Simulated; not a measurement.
# Phonons of NaWO3 (Pm-3m) against volume, part 2 of 2

Aim: how the phonons of NaWO3 (Pm-3m) shift with volume, and the thermal expansion that follows.

DFT PBEsol, scalar-relativistic, plane waves, PAW; PAW set soft_1.

So far, highest frequency on the path or at a solved wavevector (cm⁻¹): step 2 (response at finite wavevector) 894; step 4 (phonons at the other volume, volume ratio 0.97) 949.

The database entry behind the starting cell is an old determination (1949), so it need not match the best structure at ambient conditions.

## 5. Relaxing at another volume, volume ratio 1.03

The volume is scaled by 1.03 and held; symmetry leaves nothing to relax, so this is a single point. The modes can then be followed against volume.

The input, input.yaml:

```yaml
crystal:
  lattice:
    - [3.9138222463, 3.9138222463, 0.0]
    - [3.9138222463, 0.0, 3.9138222463]
    - [3.9138222463, 0.0, -3.9138222463]
  atoms:
    - { symbol: Na, position: [0.0, 0.0, 0.0] }
    - { symbol: Na, position: [0.0, 0.5, 0.5] }
    - { symbol: W, position: [0.5, 0.25, 0.75] }
    - { symbol: W, position: [0.5, 0.75, 0.25] }
    - { symbol: O, position: [0.5, 0.0, 0.0] }
    - { symbol: O, position: [0.5, 0.5, 0.5] }
    - { symbol: O, position: [0.5, 0.0, 0.5] }
    - { symbol: O, position: [0.5, 0.5, 0.0] }
    - { symbol: O, position: [0.0, 0.5, 0.0] }
    - { symbol: O, position: [0.0, 0.0, 0.5] }
kpoints:
  mp_grid: { grid: [12, 12, 12] }
hamiltonian:
  xc: pbesol
  pseudopotentials: { kind: paw, paw: { folder: soft_1 }, xc_functional: pbe }
scf:
  occupations: { method: methfessel_paxton, width: 0.2 }
output:
  forces: true
  stress: true
  eigenvalues: true
```

On the command line:

```bash
$ dft run input.yaml --threads 4 --pin off --max-ram 10240MiB --backend cpu --events-out ev --progress --plain --runs-dir out
```

Numbers of over 12 decimals in the logs are rounded to 6 here.

What it wrote:

```text
[...]
Crystal: 10 atoms, lattice volume = 119.904 Å³
Basis set: ecut = 420 eV, 2397 PW (Γ), exchange–correlation on 80×80×80 points (8 copies of the dense FFT grid, shifted against one another)
Bands: 51, of which v1, the nominal top of the filled ones, is band 41 counted from 1 (40 counted from 0)
Symmetry: 96 space group operations
[...]
k-points: 72 of 1728
[...]
k-point 0: bands = [... 37 lower, 7.6922, 7.6922, 7.6922, 9.0374, 9.0374, 9.0374, 12.6662, 13.3807, ... 6 higher]
  k-point 1: bands = [... 37 lower, 7.6556, 7.6556, 7.6712, 9.1664, 9.1931, 9.1931, 12.7721, 13.2947, ... 6 higher]
  k-point 2: bands = [... 37 lower, 7.5495, 7.5495, 7.6089, 9.4801, 9.5738, 9.5738, 13.0514, 13.0763, ... 6 higher]
  k-point 71: bands = [... 37 lower, 6.0367, 7.1176, 7.1176, 10.7471, 10.7471, 12.0779, 12.0779, 12.5339, ... 6 higher]
[key lines of the parts left out:]
SCF converged after 9 iterations
Free energy (F): -26838.402698 eV
Fermi energy:    10.505848 eV
P = ⅓ Tr σ = -6.2284 GPa (-62.284 kbar)
```

Elapsed: 3.7 s, on 4 threads of Intel Xeon 6975P-C (Granite Rapids), shared host; peak memory 0.7 GiB.

Numbers from this step:

```yaml
pressure: -6.228 GPa
volume_per_atom: 11.99 Å³
```

The run ends at a pressure of -6.23 GPa.

## 6. Phonons at the other volume, volume ratio 1.03

The phonons are repeated at this volume on the same k and q meshes.

Changes to input.yaml since step 5:

```diff
@@ -24,4 +24,11 @@
 output:
-  forces: true
-  stress: true
   eigenvalues: true
+phonons:
+  method: dfpt
+  qmesh: [2, 2, 2]
+  temperatures: { t_max: 1000, t_step: 50 }
+  qpath:
+    path:
+      - [[0.0, 0.0, 0.0], [0.5, 0.0, 0.0], [1.0, 0.5, 0.5], [0.0, 0.0, 0.0], [1.0, 1.0, 0.0], [0.5, 0.0, 0.0]]
+      - [[1.0, 1.0, 0.0], [1.0, 0.5, 0.5]]
+    npoints: 10
```

What it wrote:

```text
[...]
Crystal: 10 atoms, lattice volume = 119.904 Å³
Basis set: ecut = 420 eV, 2397 PW (Γ), exchange–correlation on 80×80×80 points (8 copies of the dense FFT grid, shifted against one another)
Bands: 51, of which v1, the nominal top of the filled ones, is band 41 counted from 1 (40 counted from 0)
Symmetry: 96 space group operations
k-points: 72 of 1728
[...]
--- Phonons (arbitrary-q DFPT): 3 irreducible q on the 2×2×2 mesh ---
[...]
interpolated dispersion: 62 rows × 30 modes
[...]
zero-point energy: 0.594794 eV/cell   skipped modes (ω ≤ 0): 3   left out of the sums: 3.19e-5 of the cell's modes: C_V's classical limit lies that fraction below 3 k_B per atom; for a crystal, a wire or a layer, F and S can be off by more, and a phonons.interpolated_qmesh denser along its periods is the remedy for the sampling
[key lines of the parts left out:]
SCF converged after 12 iterations
Free energy (F): -26838.402698 eV
Fermi energy:    10.505846 eV
```

The job ended after 21 min (4 threads; peak memory 7.5 GiB).

This step gave:

| Quantity | Value |
| --- | --- |
| sum-rule residual before enforcement | 1.19e-4 eV/Å² |
| lowest frequency on the path | 0 cm⁻¹ |
| highest frequency on the path or at a solved wavevector | 842.2 cm⁻¹ |
| mean frequency | 319.8 cm⁻¹ |
| Debye temperature (second moment) | 706 K |
| logarithmic mean frequency | 252.9 cm⁻¹ |
| highest optical mode at the zone centre (no LO-TO term) | 842.2 cm⁻¹ |
| lowest optical zone-centre mode | 80.73 cm⁻¹ |
| lowest mode on the q mesh (acoustic modes at Γ apart) | 66.95 cm⁻¹ |
| zero-point energy per atom | 59.48 meV |
| heat capacity at 300 K | 19.9 J/(mol atoms K) |
| vibrational entropy at 300 K | 23.06 J/(mol atoms K) |
| edges of the widest gap between branches, on path and mesh | 469.7, 566.3 cm⁻¹ |

The highest optical mode at the zone centre (no LO-TO term) is 842.2 cm⁻¹, -52.1 cm⁻¹ against the base run.

## 7. Grüneisen parameters

The Grüneisen parameter of a mode is minus the logarithmic change of its frequency with volume, −d ln ω / d ln V; weighted by heat capacity it gives the expansion.

This step gave:

```
bulk modulus : 225.8 GPa
```

Phonon branches along the path, in cm⁻¹:

```
    point  branch 1  branch 2  branch 3  branch 4  branch 27  branch 28  branch 29  branch 30
        Γ       -36       -36       -36         0        676        765        765        894
  halfway       -63        54        54       110        705        717        742        850
        X       -59        77        77       106        652        708        726        820
  halfway        95        95       107       107        694        694        768        768
        M       -59        77        77       106        652        708        726        820
  halfway        77       102       109       110        711        712        730        800
        Γ       -36       -36       -36         0        676        765        765        894
  halfway       109       109       109       109        709        709        752        752
        R       -36       -36       -36         0        676        765        765        894
  halfway        77       102       109       110        711        712        730        800
        X       -59        77        77       106        652        708        726        820
jump to R       -36       -36       -36         0        676        765        765        894
  halfway       -63        54        54       110        705        717        742        850
        M       -59        77        77       106        652        708        726        820
```

The same for volume x 0.97:

```
point  branch 1  branch 2  branch 3  branch 4  branch 27  branch 28  branch 29  branch 30
    Γ      -102      -102      -102         0        731        824        824        949
    X      -112        75        75       107        709        770        786        876
    M      -112        75        75       107        709        770        786        876
    Γ      -102      -102      -102         0        731        824        824        949
    R      -102      -102      -102         0        731        824        824        949
    X      -112        75        75       107        709        770        786        876
    R      -102      -102      -102         0        731        824        824        949
    M      -112        75        75       107        709        770        786        876
```

The same for volume x 1.03:

```
point  branch 1  branch 2  branch 3  branch 4  branch 27  branch 28  branch 29  branch 30
    Γ         0         0         0        81        625        708        708        842
    X        67        78        78        96        597        648        668        766
    M        67        78        78        96        597        648        668        766
    Γ         0         0         0        81        625        708        708        842
    R         0         0         0        81        625        708        708        842
    X        67        78        78        96        597        648        668        766
    R         0         0         0        81        625        708        708        842
    M        67        78        78        96        597        648        668        766
```

## 8. Outcome

| Item | Value |
| --- | --- |
| bulk modulus | 226 GPa |

**Reading.** No expansion is given, because modes are imaginary at one volume or more. The highest optical mode at Γ goes from 949 to 842 cm⁻¹ as the cell grows, a Grüneisen parameter of 1.99. Branches are matched by rank, so values near crossings are rough. The runs keep the cell of 10 atoms of a magnetic order that was tried, a multiple of the chemical cell, so that Γ here also holds zone-boundary modes of the chemical cell. Magnetic starts were tried first and their moments did not last, so the runs shown are non-magnetic; if the real compound is magnetic, its cell and modes can differ much. With no gap, or one that is small against the smearing, the frequencies hang on the k mesh and the smearing, most of all near Kohn anomalies. Spin-orbit coupling is left out, which can matter for the heavy elements here. The PAW files were made for PBE and serve the other functionals too. A phonon run warned that its eigensolver left some bands unconverged in a pass.

[Logs are printed without paths, hosts, clocks, repeated set-up lines and the standing remarks that a program may print on its own settings, such as how far it seeks lower states.]

[Hosts, paths, dates, database ids (printed as entryN), source tags and the programs' standing remarks are cut or masked in the printed files.]
